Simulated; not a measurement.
# Charge state 0 of V_N in AlN (F-43m), part 2 of 2

Wanted: the geometry of V_N at charge 0 in AlN (F-43m), and the states that it brings. We take a cell of 54 host atoms with 1 N taken out.

Plane-wave PAW DFT, r2SCAN; relaxation and single points of a defect supercell.

So far: The starting structure; Geometry, r2SCAN.

**3. Single point on the relaxed structure**

Level of this step: plane-wave PAW DFT, r2SCAN; single point of a neutral defect supercell on the structure relaxed with r2SCAN.

Defect states can disperse in a cell of this size, so the energy is taken again at a 2×2×2 shifted mesh, on the relaxed structure. This run also reports how far each state near the gap is spread, and the spin density at the nuclei.

The sampling is now a 2×2×2 shifted mesh.

The input, q0_M1.point/input.yaml:

```yaml
crystal:
  checkpoint: "../q0_M1.relax.run"
  host: checkpoint
basis:
  ecutwfc: 500
  xc_grid: 2
hamiltonian:
  xc: r2scan
kpoints:
  mp_grid: { grid: [2, 2, 2], shift: [0.5, 0.5, 0.5] }
magnetization:
  spin_polarized: true
  initial_magnetization: 1
  spin_locking: { lock_magnetization: hard }
scf:
  occupations: { method: fermi_dirac, width: 0.01 }
  max_iter: 60
output:
  forces: true
  eigenvalues: true
  charged_corrections:
    epsilon: 4.64
    static_epsilon: 8.52
    defect_position: [0.416667, 0.416667, 0.416667]
  eigenstates: { localisation: true }
  populations: true
  efg: {}
  band_densities: [{ bands: [v1, v1] }, { bands: [c1, c1] }]
  write_density: true
  write_potential: true
  volumetric_format: npy
checkpoint:
  read: "../q0_M1.relax.run"
  write: "../q0_M1.point.run"
  compress: false
  write_wavefunctions: false
  write_every: 100000
```

The run is started by

```
$ dft run input.yaml --threads 4 --pin off --max-ram 7536MiB --backend cpu --events-out ev --progress --plain --runs-dir out
```

Numbers of over 12 decimals in the logs are rounded to 6 here.

Log:

```text
[...]
crystal.checkpoint: the structure is that of <dir>, a `relax` run, at its step 7: its result, under r2scan at a charge of 0 e; 53 atoms read, 0 with a starting moment; crystal.structure_sha256 for this input is
[...]
Crystal: 53 atoms, lattice volume = 563.217 Å³
Basis set: ecut = 500 eV, 14331 PW (Γ), exchange–correlation on 144×144×144 points (8 copies of the dense FFT grid, shifted against one another)
Bands: 159, of which v1, the nominal top of the filled ones, is band 106 counted from 1 (105 counted from 0)
Symmetry: 1 space group operations
[...]
k-points: 4 of 8 (time reversal used)
[...]
Stability of the state it starts from, as read at its close in the collinear treatment: not read, because the mixer in use, unlike msr1, does not test its closes by its own steps (another_mixer); its run was given moments
Starting moments: Σ|m| = 1 μB on 53 of 53 sites; this step starts from the density that it was given
[...]
SCF iter  11: F=-24676.659681 eV  HF=-24676.659681 eV  |F-HF|=2.44e-9  |Δ(HF+E_count)|=   9.21e-9  Δρ=8.29e-7 (↑8.12e-7 ↓8.29e-7)  dr2=1.37e-8  dr2_τ=9.30e-11  dr2_m=1.56e-10  M=1.000 μB ∫|m|=1.175 μB  ethr=1.71e-11  ⟨swp⟩=6.6  Hψ=5416  notcnv=0
SCF 1 converged in 11 iterations: F = -24676.659681 eV  dr2 = 1.37e-8
[...]
this state was not tested for a lower state beside it, because the mixer in use, unlike msr1, does not test its closes by its own steps (another_mixer; see scf.mixing.algorithm and scf.lower_state_search)
SCF converged after 11 iterations
Magnetization: 1.0000 μB (106.0000 up, 105.0000 down)
Absolute magnetization: 1.1841 μB (∫|ρ↑−ρ↓|, with the PAW one-centre terms)
[...]
Per-site moments (μB) at R_I (Å): [(0.000285954, 0.778783), (0.000329074, 0.778730), (0.00262324, 0.778006), [... 50 left out ...]
Free energy (F): -24676.659681 eV
[...]
Internal energy: -24676.659681 eV  (E = F + TS)
E sigma→0 (E₀):  -24676.659681 eV
Fermi energy:    10.392358 (↑ 10.392358, ↓ 9.031660) eV
[...]
--- Forces (eV/Å), atoms counted from 1 ---
  atom   1  Al     0.03958207     0.05139920     0.04725602
  atom   2  N     -0.03907151    -0.02458410    -0.01972900
  [... 7 atoms left out ...]
  atom  10  N     -0.05107539    -0.00202983     0.00196017
  [... 1 atom left out ...]
  atom  12  N      0.07673556     0.03528341    -0.03325092
  [... 3 atoms left out ...]
  atom  16  N      0.07112700    -0.03785967     0.03663563
  [... 7 atoms left out ...]
  atom  24  N      0.03759896    -0.04202188    -0.03290308
  [... 2 atoms left out ...]
  atom  27  Al     0.11068694     0.10346555     0.10188868
  atom  28  Al     0.00160686    -0.13830602    -0.06522849
  [... 2 atoms left out ...]
  atom  31  N      0.04169507    -0.03197598    -0.04966893
  atom  32  Al    -0.00059465    -0.07099014    -0.12931393
  [... 11 atoms left out ...]
  atom  44  Al    -0.12637664    -0.01399902    -0.01477088
  atom  45  N      0.02483071    -0.06496655    -0.06637240
  [... 8 atoms left out ...]
  max |Σ_I F_I| component: 6.91e-2 eV/Å
--- PAW observables at the nuclei: V_zz in 10²¹ V/m², potentials from the cell's mean, atoms counted from 1 ---
  [... 18 lines on atoms farther from the defect left out ...]
  atom  10  N  V_zz =    +1.270524   η = 0.0614   by run symmetry: allowed
            electrostatic potential = -516.252553 V   contact ρ = 1409.304483 e/Å³   contact ρ_s (e/Å³): all electrons -0.030027, valence -0.031742
  [... 2 lines on atoms farther from the defect left out ...]
  atom  12  N  V_zz =    +0.375858   η = 0.5751   by run symmetry: allowed
[...]
atom  16  N  V_zz =    +0.377991   η = 0.5743   by run symmetry: allowed
[...]
atom  24  N  V_zz =    +1.249324   η = 0.1417   by run symmetry: allowed
[...]
atom  27  Al V_zz =    +2.831147   η = 0.3773   by run symmetry: allowed
[...]
atom  28  Al V_zz =    +2.662602   η = 0.3414   by run symmetry: allowed
[...]
atom  31  N  V_zz =    +1.251322   η = 0.1435   by run symmetry: allowed
[...]
atom  32  Al V_zz =    +2.646462   η = 0.3484   by run symmetry: allowed
[...]
atom  44  Al V_zz =    +2.525116   η = 0.3427   by run symmetry: allowed
[...]
atom  45  N  V_zz =    +1.278066   η = 0.0109   by run symmetry: allowed
[...]
--- Band table (eV; the first three rows and the last of 8) ---
[...]
[... further k-points left out ...]
--- Löwdin populations: 53 sites ---
  site symbol       q [e]    m [muB]
     0     Al      1.8708     0.0013
     1      N      6.0611     0.0008
  [... 7 atoms left out ...]
     9      N      6.0386    -0.0026
  [... 1 atom left out ...]
    11      N      6.0555     0.0259
  [... 3 atoms left out ...]
    15      N      6.0556     0.0259
  [... 7 atoms left out ...]
    23      N      6.0371    -0.0031
  [... 2 atoms left out ...]
    26     Al      2.1364     0.1619
    27     Al      2.1435     0.1445
  [... 2 atoms left out ...]
    30      N      6.0370    -0.0031
    31     Al      2.1441     0.1447
  [... 11 atoms left out ...]
    43     Al      2.1512     0.1328
    44      N      6.0384    -0.0022
  [... 8 atoms left out ...]
  spilling = 0.008599 (of n_electrons = 211.000000)
--- Band densities, each state counted as filled ---
  window                                       electrons  max residual (eV)  cut levels
  bands: [v1, v1]                    1.000000 + 1.000000             4.6e-4           0
  bands: [c1, c1]                    1.000000 + 1.000000             4.9e-4           0
```

Elapsed: 2.1 min, on 4 threads of Arm Neoverse V1, shared host; peak memory 2.9 GiB; 8.3 min of CPU time.

Under r2SCAN at a 2×2×2 shifted mesh the largest force component on this structure is 0.14 eV/Å, so it isn't at rest in these settings.

From eigenstates.tsv, first k-point; energies on the run's zero. The participation number counts the atoms that a state is spread over, of 53; bands count from 0.

```csv
spin,band,energy (eV),occupation,participation,largest share on,share
down,99,6.210,1.00,30.2,N24,0.05
down,100,6.267,1.00,29.9,N53,0.06
down,101,6.274,1.00,29.4,N53,0.07
down,102,6.477,1.00,29.6,N35,0.06
down,103,6.480,1.00,28.3,N47,0.06
down,104,6.910,1.00,11.7,Al44,0.14
down,105,11.066,0.00,16.3,Al27,0.17
down,106,11.529,0.00,14.8,Al32,0.14
down,107,11.644,0.00,25.4,Al44,0.10
down,108,11.741,0.00,42.1,Al44,0.06
down,109,11.786,0.00,46.3,Al28,0.04
up,100,6.249,1.00,30.5,N53,0.06
up,101,6.263,1.00,29.4,N53,0.07
up,102,6.466,1.00,29.3,N35,0.06
up,103,6.469,1.00,27.8,N47,0.06
up,104,6.651,1.00,14.2,Al44,0.12
up,105,10.075,1.00,12.5,Al27,0.15
up,106,11.299,0.00,17.0,Al44,0.15
up,107,11.470,0.00,37.3,Al27,0.07
up,108,11.580,0.00,16.6,Al28,0.13
up,109,11.780,0.00,44.4,Al28,0.05
up,110,11.799,0.00,47.8,Al27,0.03
```

Under r2SCAN at the first k-point of a 2×2×2 shifted mesh, the highest filled state is spin up, spread over 12 of 53 atoms, and the lowest empty one, 0.99 eV above it, is spin down, spread over 16 of 53 atoms.

Löwdin populations of the atoms near the centre, and their excess over far atoms of the same element, which can also hold differences between inequivalent host sites (the log counts sites from 0):

```csv
atom,distance from the centre (Å),electrons,excess
Al44,1.86,2.151,0.276
Al28,1.89,2.144,0.269
Al32,1.89,2.144,0.269
Al27,1.91,2.136,0.262
N24,3.05,6.037,-0.024
N10,3.05,6.039,-0.022
N31,3.05,6.037,-0.024
N45,3.05,6.038,-0.022
```

The atoms' spheres hold 0.29 of the 1 μB, none over 0.03 μB.

Isotropic hyperfine couplings from the contact spin densities (Fermi contact term with core polarisation, no dipolar part), the largest:

```csv
atom,isotope,distance from the centre (Å),contact spin density (e/Å³),A (MHz)
Al27,27Al,1.91,0.998,172.4
Al32,27Al,1.89,0.863,149.1
Al28,27Al,1.89,0.860,148.6
Al44,27Al,1.86,0.715,123.6
Al7,27Al,4.76,0.123,21.3
Al3,27Al,4.76,0.123,21.3
Al25,27Al,4.76,0.113,19.5
Al21,27Al,4.76,0.113,19.5
N22,14N,3.12,0.343,16.4
N26,14N,3.13,0.343,16.4
```

Spin density in the ac plane at fractional y = 0.417, through the centre, with atoms of N within 0.45 Å of it.

Ten even steps from '_' (-0.010 e/Å³) to '@' (0.068 e/Å³), each cell a mean:
```
....................::::......................::....
....................................................
....................::..............................
....................::::..........................::
::::..............::::--::..........................
..::--==::........--**--::..........................
....++##--........::##%%::..........................
....::--::....::::....----..........................
............::====--::..............................
............--**%%%%++::............................
............::++%%@@%%==::..........................
..............::==****==::..........................
............____....::::..____......__..............
....____....____________________....____............
......____....____......________....____............
..................::--==----..__....................
..................::++******==::....................
....................--**####**--....................
......................--==++++--....................
..................::::....::--::....::::............
..................::**++..........::++++............
....................==@@==........::**##............
..................::------::........::::::::........
..................::::::..................::::::....
```
Columns run along a (9.3 Å), rows up along c (9.3 Å). Atoms in or near the plane, at fractional coordinates: N at (0.08, 0.08), N at (0.09, 0.41), N at (0.08, 0.75), N at (0.42, 0.08), N at (0.42, 0.75), N at (0.75, 0.08), N at (0.75, 0.42), N at (0.75, 0.75).

Valence density in the ac plane at fractional y = 0.417, through the centre, with atoms of N within 0.45 Å of it. It is the smooth field of the valence electrons, not physical close to the nuclei.

Values in e/Å³, 13 rows by 16 columns, each cell a mean:
```
0.2 0.3 0.4 0.3 0.2 0.2 0.3 0.4 0.3 0.2 0.1 0.2 0.3 0.4 0.2 0.1
0.6 0.4 0.1 0.1 0.2 0.5 0.5 0.2 0.1 0.1 0.4 0.6 0.3 0.1 0.1 0.3
1.9 2.4 0.8 0.2 0.2 1.2 2.7 1.5 0.3 0.2 0.7 2.3 1.9 0.5 0.1 0.4
1.3 2.9 2.0 0.5 0.2 0.7 2.4 2.7 0.9 0.2 0.4 1.9 3.0 1.4 0.3 0.3
0.3 0.6 0.7 0.4 0.2 0.2 0.4 0.7 0.5 0.2 0.1 0.4 0.7 0.7 0.3 0.1
0.3 0.2 0.1 0.1 0.2 0.2 0.2 0.1 0.1 0.2 0.3 0.3 0.2 0.1 0.1 0.2
1.3 1.5 0.4 0.1 0.1 0.2 0.2 0.1 0.1 0.2 0.7 1.7 1.0 0.2 0.1 0.3
1.5 3.3 2.0 0.4 0.1 0.2 0.2 0.2 0.2 0.2 0.6 2.6 3.1 1.0 0.2 0.3
0.4 1.2 1.3 0.6 0.2 0.1 0.2 0.2 0.2 0.1 0.2 0.7 1.4 0.9 0.3 0.1
0.2 0.2 0.2 0.2 0.2 0.2 0.2 0.1 0.1 0.2 0.2 0.2 0.2 0.2 0.2 0.2
1.0 0.8 0.2 0.1 0.2 0.7 0.9 0.3 0.1 0.2 0.5 1.0 0.5 0.1 0.1 0.4
2.0 3.1 1.3 0.3 0.2 1.2 3.1 2.0 0.4 0.2 0.7 2.6 2.7 0.8 0.2 0.4
0.8 2.1 1.8 0.5 0.2 0.5 1.8 2.3 0.9 0.2 0.3 1.2 2.3 1.4 0.4 0.2
```
Columns run along a (9.3 Å), rows up along c (9.3 Å). Atoms in or near the plane, at fractional coordinates: N at (0.08, 0.08), N at (0.09, 0.41), N at (0.08, 0.75), N at (0.42, 0.08), N at (0.42, 0.75), N at (0.75, 0.08), N at (0.75, 0.42), N at (0.75, 0.75).

Electrostatic potential energy in the ac plane at fractional y = 0.417, through the centre, with atoms of N within 0.45 Å of it. With pseudopotentials it is smooth inside the atoms' cores, unlike the true potential.

Values in eV, 13 rows by 16 columns, each cell a mean:
```
 -7   5   9   6  -5  -8   1   9   8  -2  -8  -3   7   9   3  -8
  0   6  10  10   7   1   3   9  11   9   3   1   8  11  10   5
-19 -28   3   9   9  -4 -33 -10   9  10   5 -26 -19   8  10   9
 -8 -39 -19   2  -3  -2 -27 -34   0  -1   1 -18 -41  -8   2   0
 -5   3   5   3  -8  -7   0   4   6  -4  -8  -2   3   6   0  -9
 -3   5  10  10   2  -4   0   9  10   6  -1  -1   7  11   8   1
 -6 -10   8  11  10   9   9  10  10  10   5 -14  -1  10  10   9
-11 -48 -21   7   5   8  11  11   7   4   3 -33 -43  -1   4   4
 -2  -5  -7   4  -6  -5   6  11   5  -7  -6  -1  -9   1  -2  -8
 -6   5  10   9   0  -7   0   9   9   1  -7  -2   8  11   6  -5
 -1   2  10  11  10   3   0   9  11  10   6  -2   6  11  11   8
-20 -43  -7   8   7  -5 -42 -20   7   7   4 -33 -35   3   7   7
 -2 -23 -15   1  -5  -2 -17 -26   1  -4  -4  -7 -27  -6  -1  -5
```
Columns run along a (9.3 Å; values clipped at the 3rd and 97th percentile), rows up along c (9.3 Å). Atoms in or near the plane, at fractional coordinates: N at (0.08, 0.08), N at (0.09, 0.41), N at (0.08, 0.75), N at (0.42, 0.08), N at (0.42, 0.75), N at (0.75, 0.08), N at (0.75, 0.42), N at (0.75, 0.75).

From the caveats of place-levels on the r2SCAN run of this state at a 2×2×2 shifted mesh, each cut to its opening words:

- charge 0 (1 μB): flagged: stability check not made

**4. What came out**

```json
{
  "charge": "0",
  "total moment": "1.00 μB, locked in the input",
  "energy gained in the first finished relaxation of this state as set up": "1.61 eV, from the randomly displaced start",
  "largest displacement from the ideal sites": "0.10 Å",
  "atoms nearest to the centre": "Al 1.86, Al 1.89, Al 1.89, Al 1.91, N 3.05, N 3.05, N 3.05, N 3.05, N 3.10, N 3.10, N 3.10 Å",
  "highest filled state at the first k-point": "spin up, spread over 12 of 53 atoms",
  "lowest empty state at the first k-point": "0.99 eV above it, spin down, spread over 16 of 53 atoms",
  "largest contact hyperfine coupling": "172 MHz (27Al, Al27)"
}
```

What this shows: At charge 0 the cell relaxes by 1.61 eV from its start (a figure that depends in part on that start) in its first finished relaxation; after the last one (r2SCAN) atoms stand up to 0.10 Å from the ideal sites; at the first k-point the highest filled state is spread over 12 of 53 atoms and the lowest empty one lies 0.99 eV above it. place-levels (r2SCAN) holds charge 0 at 1 μB, and puts (+1/0) at 3.60 eV and (0/−1) at 4.34 eV above the valence top, with a gap of 3.93 eV. The energy fell by 1.611 eV from the randomly displaced start; against the sites as typed, Al27 ends farthest off, by 0.10 Å, once the mean shift is taken out. What this leaves open: r2SCAN makes the gap too small and tends to spread out bound carriers; force components of up to 0.14 eV/Å remain in a run at the final settings.

[Logs are printed without paths, hosts, clocks, repeated set-up lines and the standing remarks that a program may print on its own settings, such as how far it seeks lower states.]

[Hosts, paths, dates, database ids (printed as entryN), source tags and the programs' standing remarks are cut or masked in the printed files.]

[A defect's name tells the site on which it was built; relaxed atoms can leave that site.]

[For some hosts the program warned that the k-mesh of the response run may be too coarse for force constants and the static dielectric constant; such warnings are not shown here.]
